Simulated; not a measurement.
# Monolayer Fe3Se4: surface electronic structure, part 3 of 4

Aim: the bands that angle-resolved photoemission would see on monolayer Fe3Se4, and the vacuum level.

DFT, LDA, plane-wave PAW, default files, scalar-relativistic.

So far, work function, upper face (eV): step 3 (relaxation) 5.57.

## 4. Bands by layer (continued)

A(k,E), middle over k along the path and E. Zero: Fermi level.

Ten even steps from '_' (0.15 eV⁻¹) to '@' (4.66 eV⁻¹), each cell a mean:
```
==========::....--====--::--==::........::--------==========
____....::--==++====::______::--::::----::::............____
__....::::--==++==::::::--::::::====--::::........::::::..__
::::::::--====++##****++++++****##**++------------::....::::
..::--------==----==--......::==----==++==--::::::::----::..
##**======------::::----------::::--::----========----==**##
@@@@%%##**++++++**####%%@@@@####******++++++********##%%@@@@
%%%%@@@@@@%%**++==++**++++++**++++++**%%@@@@%%%%%%@@@@@@%%%%
--------==++********++========++++++==--====++++++====------
::::------::::--::..::==++==::::--------::::::::::::::::::::
------::::::::::::++##%%##%%##++--------::::::::------------
....::::--====++++==----------==========--::::::::::........
::::::::::::::..::====------====--::::----==------::::::::::
====--::::....::::::::::::::::::::::::..::::--------========
________....::==++++++==----++++++++====--::::::::..________
____..::--====----==--::::::::==--::--++**##%%%%%%++--..____
========++++++####++**%%%%%%**++**##++++++++++++**##**======
--==++++==++++--::====::..::--==::::----::........::======--
::....--==::::==--..__________..--==..............::--::..::
--==++----****==--::..______....::==**--..__________..====--
@@%%**####==........::::::::::......::++++--::..::::--==##@@
======::..______________________________--==----------++++==
```
Columns: k along the path (Å⁻¹) from 0 to 2.82; rows upwards: E (eV) from -7.7 to 2.76.

Peaks of A(k,E) at the labelled points: for each region the eleven nearest the zero at most, each over 6 % of that point's highest, and the highest may be left out; weight and spread sum the levels within three half widths or 0.3 eV, so near peaks share levels. Peaks of the spectral function, the first 40 of 93 rows:

```csv
point,weight on,E (eV),A (1/eV),weight near the peak,rms spread of levels (eV)
K,total,-5.2,9.054,4,0
K,total,-3.6,12.27,6,0.051
K,total,-3.1,6.175,2,0
K,total,-2.56,9.634,4,0
K,total,-2.04,5.537,2,0
K,total,-0.96,14.07,6,0.02
K,total,-0.42,15.07,10,0.201
K,total,0,12.91,12,0.264
K,total,0.2,12.14,8,0.123
K,total,1.18,9.141,4,0
K,total,2.64,8.711,4,0
K,top,-5.2,2.95,1.322,0
K,top,-3.62,4.622,2.294,0.053
K,top,-3.1,2.293,0.734,0
K,top,-2.56,4.182,1.813,0
K,top,-2.04,1.133,0.294,0
K,top,-0.96,4.096,1.739,0.021
K,top,-0.42,4.708,3.266,0.204
K,top,0,4.357,3.891,0.259
K,top,0.2,3.917,2.653,0.123
K,top,1.18,3.694,1.644,0
K,top,2.64,2.457,1.12,0
K,middle,-5.2,3.149,1.354,0
K,middle,-3.6,3.075,1.409,0.038
K,middle,-3.1,1.587,0.532,0
K,middle,-2.56,1.268,0.373,0
K,middle,-2.02,3.294,1.411,0
K,middle,-0.96,5.87,2.519,0.012
K,middle,-0.42,5.647,3.464,0.196
K,middle,0,4.194,4.214,0.273
K,middle,0.22,4.309,2.691,0.122
K,middle,1.18,1.748,0.71,0
K,middle,2.64,3.794,1.758,0
Γ,total,-4.6,5.469,2,0
Γ,total,-3.94,9.217,4,0
Γ,total,-3.18,5.293,2,0
Γ,total,-2.42,10.05,8,0.218
Γ,total,-2,10.25,8,0.218
Γ,total,-1.2,13.76,6,0.029
Γ,total,-0.46,21.99,10,0.022
```

The DOS has structure finer than the step of the table below, so its rows give means over 0.5 eV, whole bins alone (the curve runs from -18.4 to 3.48 eV). Peaks (eV: height): total -12.72: 7.69, -3.42: 7.15, -2.52: 11.8, -0.33: 15.6; Fe 3d -2.52: 5.63, -0.33: 12.5, 2.48: 2.97; Se 4p -5.12: 3.86, -3.42: 4.00, -2.52: 5.67, 2.48: 3.54; Se 4s -14.43: 3.64, -12.72: 6.86; Fe 4s -15.12: 0.353, -12.82: 0.254, -7.42: 0.295, -5.83: 0.286.

* holds the states left over by the projection beside any projected weight of its own. DOS against E, zero at the Fermi level; means over each step; values in states/eV/cell:

```
E (eV)    total    Fe 3d   Se 4p    Se 4s    Fe 4s   Fe 4p*
 -17.5        0        0       0        0        0        0
 -17.0  0.00628        0  1.3e-4  0.00347  0.00265   7.6e-6
 -16.5    0.407  0.00118  0.0106    0.233    0.161   7.0e-4
 -16.0    0.656  0.00474  0.0253    0.413    0.210  0.00191
 -15.5    0.897   0.0137  0.0430    0.636    0.199  0.00348
 -15.0     2.03   0.0520  0.0947     1.57    0.306  0.00825
 -14.5     3.45    0.212  0.0996     2.92    0.206   0.0123
 -14.0    0.558   0.0447  0.0106    0.480   0.0195  0.00166
 -13.5    0.692   0.0101  0.0371    0.553   0.0898  0.00127
 -13.0     4.33    0.176   0.124     3.83    0.189  0.00757
 -12.5     2.96    0.143  0.0838     2.66   0.0690  0.00557
 -12.0  0.00328   1.6e-4  8.8e-5  0.00300   2.7e-5   7.0e-6
 -11.5        0        0       0        0        0        0
 -11.0        0        0       0        0        0        0
 -10.5        0        0       0        0        0        0
 -10.0        0        0       0        0        0        0
  -9.5        0        0       0        0        0        0
  -9.0        0        0       0        0        0        0
  -8.5   7.5e-4   9.4e-5  5.0e-4   3.0e-5   1.2e-4   4.5e-6
  -8.0    0.499   0.0613   0.339   0.0199   0.0754  0.00335
  -7.5     1.65    0.180    1.16   0.0602    0.236   0.0151
  -7.0     3.42    0.457    2.54    0.148    0.244   0.0388
  -6.5     2.10    0.331    1.52    0.100    0.125   0.0231
  -6.0     2.21    0.387    1.54   0.0693    0.184   0.0287
  -5.5     3.68    0.985    2.35   0.0966    0.203   0.0442
  -5.0     5.32     1.59    3.50   0.0541   0.0979   0.0786
  -4.5     3.62     1.00    2.44   0.0623   0.0424   0.0700
  -4.0     3.66     1.20    2.32   0.0391   0.0466   0.0580
  -3.5     5.94     2.29    3.40   0.0227    0.122    0.105
  -3.0     5.49     2.70    2.55   0.0357   0.0908    0.119
  -2.5     8.51     4.18    3.98    0.107   0.0672    0.183
  -2.0     3.48     2.24    1.05   0.0482   0.0552   0.0782
  -1.5     2.53     1.77   0.592   0.0491   0.0468   0.0738
  -1.0     9.30     7.93   0.929   0.0965    0.120    0.226
  -0.5     13.6     11.2    1.86    0.114    0.131    0.256
   0.0     6.95     5.43    1.29   0.0429   0.0637    0.125
   0.5     4.63     3.27    1.18   0.0716   0.0163   0.0934
   1.0     5.21     3.20    1.59    0.259   0.0505    0.112
   1.5     5.09     2.59    2.09    0.190   0.0407    0.176
   2.0     3.61     1.65    1.70    0.109   0.0232    0.123
   2.5     5.60     2.38    2.90   0.0544   0.0654    0.205
   3.0     1.82    0.726    1.02   0.0128  0.00606   0.0575
```

Sums over each group's atoms; a table of it gives point samples, which can step over narrow peaks. DOS of the group against E, zero at the Fermi level; 7 of 12 lines; values in states/eV:

```
E (eV)  other layers: Se 4p  middle: Fe 3d  layer 2: Fe 3d  other layers: Fe 3d  layer 1: Se 4p  layer 3: Se 4p  other layers: Se 4s
   -17               2.7e-6              0               0                    0               0               0               7.6e-5
   -16               0.0139        0.00120         0.00189              0.00189         0.00417         0.00975                0.226
   -15               0.0448         0.0196          0.0126               0.0126          0.0143          0.0305                0.717
   -14              0.00207         0.0121         0.00339              0.00339         0.00128          7.9e-4               0.0995
   -13               0.0571         0.0204          0.0710               0.0710          0.0251          0.0320                 1.90
   -12               5.6e-6              0          1.0e-5               1.0e-5               0          3.7e-6               1.9e-4
   -11                    0              0               0                    0               0               0                    0
   -10                    0              0               0                    0               0               0                    0
    -9                    0              0               0                    0               0               0                    0
    -8                0.153         0.0304          0.0127               0.0127         0.00588           0.147              0.00902
    -7                 1.37          0.191           0.149                0.149           0.136            1.23               0.0739
    -6                0.814          0.251          0.0681               0.0681           0.238           0.576               0.0327
    -5                 1.71          0.848           0.385                0.385           0.368            1.34               0.0232
    -4                 1.17          0.109           0.548                0.548           0.739           0.434               0.0161
    -3                 1.15          0.671           0.922                0.922            1.06          0.0847               0.0152
    -2                0.556           1.66           0.502                0.502           0.424           0.132               0.0252
    -1                0.453           3.96            2.30                 2.30           0.345           0.108               0.0468
     0                0.475           1.10            1.62                 1.62           0.274           0.201               0.0142
     1                0.860           1.52            1.04                 1.04           0.559           0.301                0.163
     2                0.730          0.216           0.604                0.604           0.411           0.319               0.0506
     3                0.469          0.231           0.210                0.210           0.167           0.302              0.00364
```

This run's widths, added to any smearing of the DOS itself: Gaussian 0.3 eV, Lorentzian 0.1 eV. The intensity by binding energy, zero at the Fermi level; values in % of the maximum within 13 eV:

```
binding energy (eV)  21.2 eV  100 eV  400 eV  1486.7 eV  5414.7 eV
                 -1    0.688   0.877   0.923      0.669      0.178
                  0     23.9    36.2    36.6       24.3       5.60
                  1     34.1    63.0    68.3       41.8       8.74
                  2     30.0    18.1    24.1       23.2       7.30
                  3     64.6    27.0    34.1       40.2       13.7
                  4     47.8    14.1    19.4       30.1       11.7
                  5     53.4    12.6    21.6       39.4       16.5
                  6     25.5    3.59    8.14       19.2       9.26
                  7     33.9    4.68    10.4       28.1       14.4
                  8     5.11   0.725    1.68       4.61       2.49
                  9    0.365   0.113   0.184      0.395      0.243
                 10    0.194  0.0933   0.145      0.336      0.255
                 11    0.128   0.121   0.189      0.519      0.469
                 12        -   0.528   0.814       2.56       2.53
                 13        -    13.7    21.6       70.9       71.3
                 14        -    1.03    2.59       10.5       11.5
                 15        -    2.16    6.34       28.0       30.8
                 16        -   0.563    1.87       8.64       9.48
                 17        -  0.0592   0.145      0.578      0.612
                 18        -  0.0291  0.0546      0.177      0.176
```

Maxima picked by a test of local sharpness, so broad peaks and shoulders can be missing; peaks within 0.45 eV of a curve's cut are left out. Valence peaks, by row:

| photon energy (eV) | binding energy (eV) | height (% of the maximum within 13 eV) | main shell | its share (%) |
| --- | --- | --- | --- | --- |
| 21.2 | 6.9 | 35.9 | Se 4p | 97.16 |
| 21.2 | 5.1 | 54.14 | Se 4p | 94.45 |
| 21.2 | 3.4 | 75.51 | Se 4p | 93.61 |
| 21.2 | 2.55 | 100 | Se 4p | 91.83 |
| 21.2 | 0.35 | 58.93 | Se 4p | 66.59 |
| 100 | 12.75 | 20.13 | Se 4s | 85.54 |
| 100 | 6.85 | 5.29 | Fe 3d | 80.59 |
| 100 | 5.15 | 13.51 | Fe 3d | 91.74 |
| 100 | 2.55 | 42.08 | Fe 3d | 93.09 |
| 100 | 0.45 | 100 | Fe 3d | 98.8 |
| 400 | 14.45 | 11.4 | Se 4s | 80.8 |
| 400 | 12.8 | 30.96 | Se 4s | 90.04 |
| 400 | 6.85 | 11.43 | Se 4p | 52.16 |
| 400 | 5.15 | 22.95 | Fe 3d | 60.25 |
| 400 | 3.35 | 34.28 | Fe 3d | 65.12 |
| 400 | 2.55 | 53.37 | Fe 3d | 70.32 |
| 400 | 0.45 | 100 | Fe 3d | 93.19 |
| 1487 | 14.45 | 48.41 | Se 4s | 94.44 |
| 1487 | 12.8 | 100 | Se 4s | 96.48 |
| 1487 | 6.85 | 30.03 | Se 4p | 79.19 |
| 1487 | 5.1 | 40.55 | Se 4p | 79.88 |
| 1487 | 3.4 | 46.48 | Se 4p | 76.53 |
| 1487 | 2.55 | 62.7 | Se 4p | 69.59 |
| 1487 | 0.4 | 63.17 | Fe 3d | 64.14 |
| 5415 | 14.45 | 53.81 | Se 4s | 97.47 |
| 5415 | 12.8 | 100 | Se 4s | 98.36 |
| 5415 | 6.85 | 15.46 | Se 4p | 70.76 |
| 5415 | 5.15 | 16.83 | Se 4p | 86.35 |
| 5415 | 3.45 | 16.86 | Se 4p | 89.29 |
| 5415 | 2.55 | 21.64 | Se 4p | 83.27 |
| 5415 | 0.35 | 14.06 | Se 4p | 62.02 |

From the Fermi level. Table of planar mean, electrostatic potential by z:

z (Å), planar mean, electrostatic potential (eV) and a bar from the least value:
```
        0       5.57 ##############################
        1       5.57 ##############################
        2       5.57 ##############################
        3       5.57 ##############################
        4       5.57 ##############################
        5       5.57 ##############################
        6       5.47 ##############################
        7       3.48 ##########################
        8      -3.74 ############
        9      -8.81 ##
       10      -7.55 ####
       11      -7.61 ####
       12      -9.74 
       13      -5.55 ########
       14      -9.39 #
       15      -5.43 ########
       16      -1.14 #################
       17       5.18 #############################
       18       5.55 ##############################
       19       5.57 ##############################
       20       5.57 ##############################
       21       5.57 ##############################
       22       5.57 ##############################
       23       5.57 ##############################
```

The intensity has structure finer than the step of the table below, so its rows give means over 1 eV, whole bins alone (the curve runs from -18.4 to 1.38 eV). Peaks (eV: height): Se K-beta valence -3.6: 100.0; Se K-beta valence, E along x -4.5: 104; Se K-beta valence, E along y -4.5: 104; Se K-beta valence, E along z -3.2: 99.9; Se L3-N1 -14.5: 73.9, -12.8: 99.9.

Shapes are the site's partial DOS without matrix elements, which overweights lines from ligand s bands. Intensity against emission energy less the core level's binding energy, zero at the Fermi level; means over each step; values in % of the unpolarised maximum:

```csv
emission energy less the core level's binding energy (eV),Se K-beta valence,"Se K-beta valence, E along x","Se K-beta valence, E along y","Se K-beta valence, E along z",Se L3-N1,Fe L-alpha
-17,2.58,2.47,2.47,2.78,9.72,0.0944
-16,3.55,3.36,3.36,3.95,26.5,0.200
-15,4.67,4.36,4.36,5.29,59.4,0.879
-14,5.41,5.03,5.03,6.16,61.7,1.04
-13,6.27,5.92,5.92,6.95,85.9,1.46
-12,6.95,6.86,6.86,7.12,40.0,0.522
-11,8.48,8.64,8.64,8.16,10.3,0.247
-10,12.2,12.7,12.7,11.3,4.77,0.294
-9,20.4,21.5,21.5,18.3,3.11,0.443
-8,38.3,40.2,40.2,34.3,3.39,1.45
-7,61.8,63.3,63.3,58.8,5.14,4.48
-6,79.3,82.6,82.6,72.7,4.56,6.52
-5,94.4,101,101,82.1,3.71,14.5
-4,99.4,102,102,93.6,2.83,17.1
-3,95.5,93.9,93.9,98.6,2.93,33.0
-2,74.6,69.5,69.5,84.6,3.24,31.3
-1,54.1,48.1,48.1,65.8,3.55,72.2
0,37.7,32.8,32.8,47.2,2.27,50.8
```

Window up to 3.5 eV. Shell moments, by row:

```csv
element,shell,occupied states an atom,centre of occupied part (eV),rms width of occupied part (eV),centre up to the window's top (eV),rms width up to the window's top (eV)
Se,4s,1.805,-13.02,2.909,-12.35,4.165
Se,4p,4.185,-4.204,2.348,-2.738,3.303
Fe,4s,0.5643,-9.081,5.362,-8.431,5.792
Fe,4p*,0.2551,-2.827,2.715,-1.271,3.108
Fe,3d,7.176,-2.056,2.242,-1.167,2.47
```

The spectra weight each projected shell by its atomic cross section (Dirac–Hartree–Slater) and angular factor, for linear light with the analyser at 0° from the polarisation. Broadening, on top of any smearing of the DOS itself: a Gaussian of 0.3 eV and a Lorentzian of 0.1 eV plus 0 times the binding energy (full widths), Fermi edge at 20 K. Each atom is damped by exp[−depth/(λ cos θ)], θ = 75° from the normal, λ from the universal curve. Curves are cut 10 eV under the photon energy, above any shell that the free atom's threshold puts out of reach, or at the lower edge of the window: 11.2 eV at 21.2 eV, 18.4 eV at 100 eV, 18.4 eV at 400 eV, 18.4 eV at 1486.7 eV and 18.4 eV at 5414.7 eV. A star in tables and legends marks shells that hold the states left over by the projection (1.4 % of the filled ones), a stand-in for orbitals that the files don't project on. Dipole terms alone, which is rough above 3 keV; no background, satellites or final-state effects.

How the area divides among the shells (%):

```
shell  21.2 eV  100 eV  400 eV  1486.7 eV  5414.7 eV
Se 4s      0.0     7.8    12.2       33.5       61.8
Se 4p     88.3     3.2    18.7       43.0       32.1
Fe 4s      0.1     0.4     0.8        2.2        3.5
Fe 3d     11.5    88.6    68.2       21.1        2.5
```

Regions along c: top from 13.5 to 19.4 Å, middle from 9.9 to 13.5 Å.

States with weight above 0.08 nearest the zero at K of the zone, within the window kept, -8.0 to 2.8 eV (levels that the program groups as degenerate share a row):

```csv
E (eV),"weight, total","weight, top","weight, middle",spin
-0.95,2.00,0.42,1.16,down
-0.95,2.00,0.42,1.16,up
-0.45,1.00,0.31,0.37,down
-0.45,1.00,0.31,0.37,up
-0.41,2.00,0.62,0.76,down
-0.41,2.00,0.62,0.76,up
-0.01,2.00,0.70,0.60,down
-0.01,2.00,0.70,0.60,up
0.23,2.00,0.63,0.75,down
0.23,2.00,0.63,0.75,up
```

States with weight above 0.08 nearest the zero at Γ of the zone, within the window kept, -8.0 to 2.8 eV (levels that the program groups as degenerate share a row):

| E (eV) | weight, total | weight, top | weight, middle | spin |
| --- | --- | --- | --- | --- |
| -0.49 | 1.00 | 0.40 | 0.20 | down |
| -0.49 | 1.00 | 0.40 | 0.20 | up |
| -0.48 | 2.00 | 0.63 | 0.74 | down |
| -0.48 | 2.00 | 0.63 | 0.74 | up |
| -0.44 | 2.00 | 0.61 | 0.77 | down |
| -0.44 | 2.00 | 0.61 | 0.77 | up |
| -0.01 | 1.00 | 0.27 | 0.47 | down |
| -0.01 | 1.00 | 0.27 | 0.47 | up |
| 1.10 | 1.00 | 0.29 | 0.42 | down |
| 1.10 | 1.00 | 0.29 | 0.42 | up |

The largest force component on a free atom is 0.138 eV/Å. The relaxation held a dispersion term that this run leaves out, so the two needn't agree; the term doesn't enter the levels. The starting moments died away, so the state found is non-magnetic. At the Fermi level the DOS is 4.89 states/eV a cell, and on the broadened curves Fe 3d holds 80 % of the total there.

Measured cost: 33 s on 4 threads of Intel Xeon at 2.70GHz, shared host (SCF, states at listed k-points and DOS, LDA, spin-polarised, Fe3Se4, 7 atoms, k-mesh 12×12×1, cutoff 420 eV).

[end of part 3 of 4]

[Logs are printed without paths, hosts, clocks, repeated set-up lines and the standing remarks that a program may print on its own settings, such as how far it seeks lower states.]

[Hosts, paths, dates, database ids (printed as entryN), source tags and the programs' standing remarks are cut or masked in the printed files.]

[Maps of the electrostatic potential energy from the program leave out the sawtooth potential of an applied field or a dipole correction, so their vacuum need not be flat; work functions include it.]
